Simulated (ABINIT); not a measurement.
Two runs on CdS (Greenockite).

The database entry behind the starting cell differs from later determinations by our own check (about 0.35 % long), so it need not match the best structure at ambient conditions.

Symmetry: P6_3mc, No. 186, hexagonal system. The conventional cell has a = 4.150 Å, b = 4.150 Å, c = 6.737 Å, α = 90.00°, β = 90.00°, γ = 120.00°. Cd has 4 S at 2.53 to 2.54 Å nearest. Nearest to S lie 4 Cd at 2.53 to 2.54 Å. Farther neighbours and most contacts between anions are not listed.

```cif
data_structure
_symmetry_space_group_name_H-M 'P 1'
_symmetry_Int_Tables_number 1
_cell_length_a 4.1500
_cell_length_b 4.1500
_cell_length_c 6.7370
_cell_angle_alpha 90.000
_cell_angle_beta 90.000
_cell_angle_gamma 120.000
_cell_volume 100.48
loop_
_atom_site_label
_atom_site_type_symbol
_atom_site_fract_x
_atom_site_fract_y
_atom_site_fract_z
_atom_site_occupancy
Cd1 Cd 0.33333 0.66667 0.00000 1
Cd2 Cd 0.66667 0.33333 0.50000 1
S3 S 0.33333 0.66667 0.37500 1
S4 S 0.66667 0.33333 0.87500 1
```

The cell and positions come from the Crystallography Open Database and are kept as given unless a step says otherwise.

The first (ABINIT, G0W0 on PBE, norm-conserving files, 3×3×2 mesh, 119 bands, screening to 106.1 eV, Godby-Needs plasmon pole) moved the gap on the mesh from 1.20 eV to 2.03 eV.

**Question.** What gap does the second give (ABINIT, evGW on PBE, norm-conserving files, 3×3×2 mesh, 119 bands, screening to 106.1 eV, Godby-Needs plasmon pole, carried to self-consistency)?

2.43 eV, that is +0.39 eV from the first. Updating W too weakens the screening and widens the gap further.

The 3×3×2 mesh is coarse for this cell, which bears on the long-range parts of exchange and screening.

In the updated screening the q = 0 part is built from Kohn-Sham bands under a rigid shift, the other q from the quasiparticle levels.

Wall times in the study that this comes from, which may hold more runs than are used here (ABINIT, PBE, CdS, 4 atoms, cutoff 47 Ha), all on 8 MPI ranks of Arm Neoverse V2, shared host:

| run | k-mesh | bands | screening cutoff | frequencies | runs | wall time |
| --- | --- | --- | --- | --- | --- | --- |
| SCF | 6×6×4 | – | – | – | 1 | 51 s |
| states at fixed density | 3×3×2 | 129 | – | – | 1 | 55 s |
| screening | 3×3×2 | 119 | 3.9 Ha | plasmon pole | 1 | 22 s |
| G0W0 self-energy | 3×3×2 | 119 | 3.9 Ha | plasmon pole | 1 | 3.9 s |
| screening, one cycle | 3×3×2 | 119 | 3.9 Ha | plasmon pole | 6 | 11 to 14 s each |
| evGW self-energy, one cycle | 3×3×2 | 119 | 3.9 Ha | plasmon pole | 3 | 63 to 66 s each |

Each time is that of one step. Some steps read the files of earlier runs, which need not all be listed here.

[Paths, hosts, dates, memory and timing lines, banners, echoed tables and standing remarks are left out of the program output.]

[Logs are printed without paths, hosts, clocks, repeated set-up lines and the standing remarks that a program may print on its own settings, such as how far it seeks lower states.]

[Runs of the session that timed out or met a known fault of the program may be left out.]

[Hosts, paths, dates, database ids (printed as entryN), source tags and the programs' standing remarks are cut or masked in the printed files.]

[G0W0 gaps are taken among the corrected bands and points alone; a level outside them can change the order at an edge.]

[Where the unnamed code stands beside ABINIT at settings called matched, ABINIT's density can come from a denser mesh and the files from another edition; pairs whose starting gaps differed by over 0.03 eV were left out, so agreement reads better than it is.]
